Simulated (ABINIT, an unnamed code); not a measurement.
## Ruthenium: heat capacity C_V against temperature, fitted and tested on a withheld row

System: Ruthenium, 2 Ru in the cell, space group P6_3/mmc. Cell as run: a = 2.675, b = 2.675, c = 4.234 Å, angles 90.0, 90.0, 120.0°, 2 atoms.

Method: DFT LDA, scalar-relativistic, plane waves, PseudoDojo norm-conserving pseudopotentials (ABINIT 10.8.3). Settings shared by all rows: cutoff 40 Ha, 12×12×6 k-mesh, nonlocal form Legendre, Gaussian occupations, smearing width 0.01 Ha, 3×3×2 q-mesh, DOS mesh 19×19×11. The base run prints -0.33 GPa, mostly the error of a finite basis; the relaxation, with a smoothed and higher cutoff, had brought the cell to rest. λ is 0.56 by tetrahedra on the dense mesh and 0.45 by the unnamed code's sums without a broadening; neither is converged in the meshes. These are harmonic frequencies at zero temperature: anharmonic shifts and linewidths and thermal expansion are left out. The q mesh stands for a supercell only 8.0 Å across, so branches between the solved wavevectors are rough. The cutoff lies under the value recommended for these files.

Harmonic thermodynamic functions per atom, summed over the density of states scaled to three modes an atom; melting is ignored.

The table, with one value held back:

| temperature (K) | heat capacity C_V (J/mol-atom/K) |
| --- | --- |
| 0 | 0.00 |
| 50 | 3.03 |
| 100 | 12.47 |
| 200 | 20.60 |
| 300 | 22.87 |
| 400 | ? |
| 500 | 24.17 |
| 600 | 24.40 |
| 700 | 24.54 |
| 800 | 24.64 |
| 900 | 24.70 |
| 1000 | 24.75 |

**Question.** Fit the rows given and predict the heat capacity C_V at temperature = 400 K.

**Law.** At high temperature the harmonic heat capacity approaches 3R as C_V = 3R (1 − Θ²/20T² + b/T⁴), a parabola in 1/T², with Θ the second-moment Debye temperature. Only rows above 0.85 × 3R are used. In symbols, C_V = c0 + c1 w + c2 w², w = 10⁴/T², with heat capacity C_V in J/mol-atom/K.

**Fit.** Least squares on 7 rows gives c0 = 24.9453, c1 = -19.8743 and c2 = 10.7811.

| temperature (K) | w | computed | fit | computed − fit |
| --- | --- | --- | --- | --- |
| 300 | 0.11111 | 22.87 | 22.870 | 0.000 |
| 500 | 0.04 | 24.17 | 24.168 | 0.002 |
| 600 | 0.027778 | 24.40 | 24.402 | -0.002 |
| 700 | 0.020408 | 24.54 | 24.544 | -0.004 |
| 800 | 0.015625 | 24.64 | 24.637 | 0.003 |
| 900 | 0.012346 | 24.70 | 24.702 | -0.002 |
| 1000 | 0.01 | 24.75 | 24.748 | 0.002 |

The intercept, 24.95, stands against 3R = 24.94 J/(mol K). From the linear term, Θ = √(−20 × 10⁴ c1 / c0) = 399 K.

**Prediction.** At temperature = 400 K, w = 0.0625, so the law predicts 23.745 J/mol-atom/K. The computed value is 23.75 J/mol-atom/K, within one unit of its last digit of the prediction. The row lies between fitted rows, so this is an interpolation. The miss is of the size of the rounding of the printed values.

Measured cost of this study's runs, whether or not they are used above (ABINIT, LDA, Ru, 2 atoms, k-mesh 12×12×6, cutoff 40 Ha), on shared hosts:

| run | q-mesh | hardware | wall time |
| --- | --- | --- | --- |
| single point | – | 16 MPI ranks of Arm Neoverse V2 | 9.1 s |
| phonons by linear response | 3×3×2 | 16 MPI ranks of Arm Neoverse V2 | 16 min |
| phonon density of states | 3×3×2 | 1 thread of Arm Neoverse V2 | 0.7 s |

Each time is that of one step. Some steps read the files of earlier runs, which need not all be listed here.

[Hosts, paths, dates, database ids (printed as entryN), source tags and the programs' standing remarks are cut or masked in the printed files.]
